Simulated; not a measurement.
**Predicting a coupling of FeBiO3 from a short series in U**

How does one exchange coupling of FeBiO3 follow the Hubbard U? One row of the series is withheld as a test of the fit.

Method: LDA with U = 4.5 eV on Fe d; plane-wave spin-polarised DFT, collinear, default PAW files, exchange couplings from one run's states.

## (1) The starting structure

Symmetry: R-3m, No. 166, trigonal system. The conventional cell has a = 5.569 Å, b = 5.569 Å, c = 6.893 Å, α = 90.00°, β = 90.00°, γ = 120.00°. Nearest to Fe lie 6 O at 1.98 Å. Nearest to Bi lie 12 O at 2.78 to 2.80 Å. Nearest to O lie 2 Fe at 1.98 Å and 4 Bi at 2.78 to 2.80 Å. Farther neighbours and most contacts between anions are not listed.

## (2) The reference run

Contents of input.yaml:

```yaml
crystal:
  lattice:
    - [5.5694287956, 3.2155112144, 4.5951242118]
    - [0.0, 3.2155112144, 4.5951242118]
    - [2.7847143978, -1.6077556071, 4.5951242118]
  atoms:
    - { symbol: Fe, position: [0.75, 0.5, 0.5], spin: 3.8 }
    - { symbol: Fe, position: [0.25, 0.5, 0.5], spin: -3.8 }
    - { symbol: Bi, position: [0.0, 0.0, 0.0] }
    - { symbol: Bi, position: [0.5, 0.0, 0.0] }
    - { symbol: O, position: [0.5, 0.5, 0.5] }
    - { symbol: O, position: [0.0, 0.5, 0.5] }
    - { symbol: O, position: [0.0, 0.0, 0.5] }
    - { symbol: O, position: [0.5, 0.0, 0.5] }
    - { symbol: O, position: [0.0, 0.5, 0.0] }
    - { symbol: O, position: [0.5, 0.5, 0.0] }
magnetization:
  spin_polarized: true
kpoints:
  mp_grid: { grid: [4, 8, 8] }
  band_path:
    path:
      - [0.0, 0.0, 0.0]
      - [0.5, 0.5, 0.5]
      - [0.5, 0.2482787184, 0.7517212816]
      - [0.0034425633, -0.2482787184, 0.5]
      - [0.5, 0.0, 0.5]
      - [0.0, 0.0, 0.0]
      - [0.0, -0.3741393592, 0.3741393592]
    npoints: 11
hamiltonian:
  xc: lda
  hubbard:
    sites: [{ species: Fe, l: d, u_eff: 4.5, starting_ns: occupation_matrices }]
    projectors: ortho-atomic
scf:
  occupations: { method: fermi_dirac, width: 0.05 }
  lower_state_search: "off"
output:
  write_bands: true
  eigenstates:
    nscf_kmesh: { grid: [4, 8, 8] }
    top_band: c98
    exchange_couplings: { magnetic: [{ species: Fe }] }
checkpoint:
  read: ground.run
```

Launch:

```sh
$ dft run input.yaml --threads 4 --pin off --max-ram 8192MiB --backend cpu --events-out ev --progress --plain --runs-dir out
```

Numbers of over 12 decimals in the logs are rounded to 6 here.

What it wrote:

```text
[...]
k-point 1 ↑: bands = [... 45 lower, 10.4411, 10.4543, 10.5693, 10.6018, 13.4964, 13.5177, 13.5211, 15.0766, ... 11 higher]
  k-point 2 ↑: bands = [... 45 lower, 10.0505, 10.0589, 10.6118, 10.8201, 13.4818, 13.6201, 13.6266, 13.7735, ... 11 higher]
  k-point 34 ↓: bands = [... 45 lower, 10.0043, 10.0075, 11.3167, 11.3167, 12.3367, 12.6202, 13.6744, 13.6744, ... 11 higher]
Occupation matrices written to <dir>
[key lines of the parts left out:]
SCF converged after 11 iterations
Magnetization: -0.0000 μB (49.0000 up, 49.0000 down)
Free energy (F): -36333.896105 eV
Fermi energy:    11.567840 eV
```

It took 7.7 min on 4 threads of Arm Neoverse V1, shared host; peak memory 2.3 GiB; 30 min of CPU time.

The state is antiferromagnetic, the couplings are taken by the formula for constrained moments, and E = −Σ J_ij e_i·e_j over ordered pairs of unit vectors. The series follows the Fe–Fe pairs at 3.95 Å that are the strongest in this run. The other runs read the same saved state with another U_eff and converge it again.

## (3) The series

| U (eV) | J (meV) | mean-field temperature (K) | largest moment (μB) | cheapest rotation on the mesh | gap |
| --- | --- | --- | --- | --- | --- |
| 2.25 | -21.02 | 1012 | 3.66 | not negative | none |
| 3.38 | ? | ? | ? | ? | ? |
| 4.5 | -19.43 | 963 | 3.77 | not negative | open |
| 5.62 | -18.72 | 929 | 3.81 | not negative | open |
| 6.75 | -18 | 893 | 3.85 | not negative | open |

The cheapest rotation is the lowest energy of a small turn of the moments; a negative one marks a state that is not the lowest by its couplings. Wanted: J at U = 3.38 eV.

## (4) The fit

As a first guess: antiferromagnetic exchange by virtual hops, direct or through an anion, goes as t²/(U + Δ) in its simplest form, with a hopping t and an offset Δ that U does not change. Then 1/|J| is a straight line in U: 1/|J| = a + b U.

| x = U | y = 1/\|J\| | x − x̄ | y − ȳ | fit |
| --- | --- | --- | --- | --- |
| 2.25 | 0.04757 | -2.53 | -0.00443 | 0.04754 |
| 4.5 | 0.05147 | -0.280 | -5.4e-4 | 0.05151 |
| 5.62 | 0.05342 | 0.840 | 0.00142 | 0.05349 |
| 6.75 | 0.05556 | 1.97 | 0.00355 | 0.05548 |

With x̄ = 4.78 and ȳ = 0.05200, least squares gives b = Σ(x − x̄)(y − ȳ)/Σ(x − x̄)² = 0.001766 and a = ȳ − b x̄ = 0.04356. At x = 3.38 the line gives y = 0.04953, so J = -20.2 meV.

## (5) What came out

| Quantity | Value |
| --- | --- |
| J predicted by the fit | -20.2 meV |
| J of the withheld run | -20.2 meV |
| mean-field temperature of the withheld run | 992 K |
| largest moment of the withheld run | 3.72 μB |
| its cheapest rotation and gap | not negative, open |

**Reading.** The fit predicts -20.2 meV, and the withheld run gave -20.2 meV: a miss of under 1 %. The line holds the rows used within 1 % of J. The ratio a/b = 25 eV is the offset Δ of this form, an effective number.

To bear in mind: Temperatures are mean-field values for classical spins, which lie above the model's own transition. Against total energies, these couplings put the other orders at 80 meV («antiferro q=(0,1/2,1/2) +−», self-consistent 101), 160 meV («antiferro q=(0,0,1/2) +−», self-consistent 212) and 237 meV («ferro +», self-consistent 352) a magnetic atom above «antiferro q=(1/2,1/2,1/2) +−» (free energies at a smearing of 0.05 eV; pairs out to 11.9 Å, the last 1 Å of which moves the sums by up to 0.60 meV; q in fractions of the reciprocal vectors of the smallest cell). The cell is a database entry; whether it is the phase that this substance takes at low temperature was not checked, so the results belong to this structure alone. The program's own search for lower states was off in the run that this rests on.

[Logs and program files are shortened in this print: banners, set-up blocks, solver, clock and traceback lines can be left out without a mark of their own.]

[Logs are printed without paths, hosts, clocks, repeated set-up lines and the standing remarks that a program may print on its own settings, such as how far it seeks lower states.]

[Hosts, paths, dates, database ids (printed as entryN), source tags and the programs' standing remarks are cut or masked in the printed files.]

[Where a cell is said to come from a database of computed structures, the database is the Materials Project.]
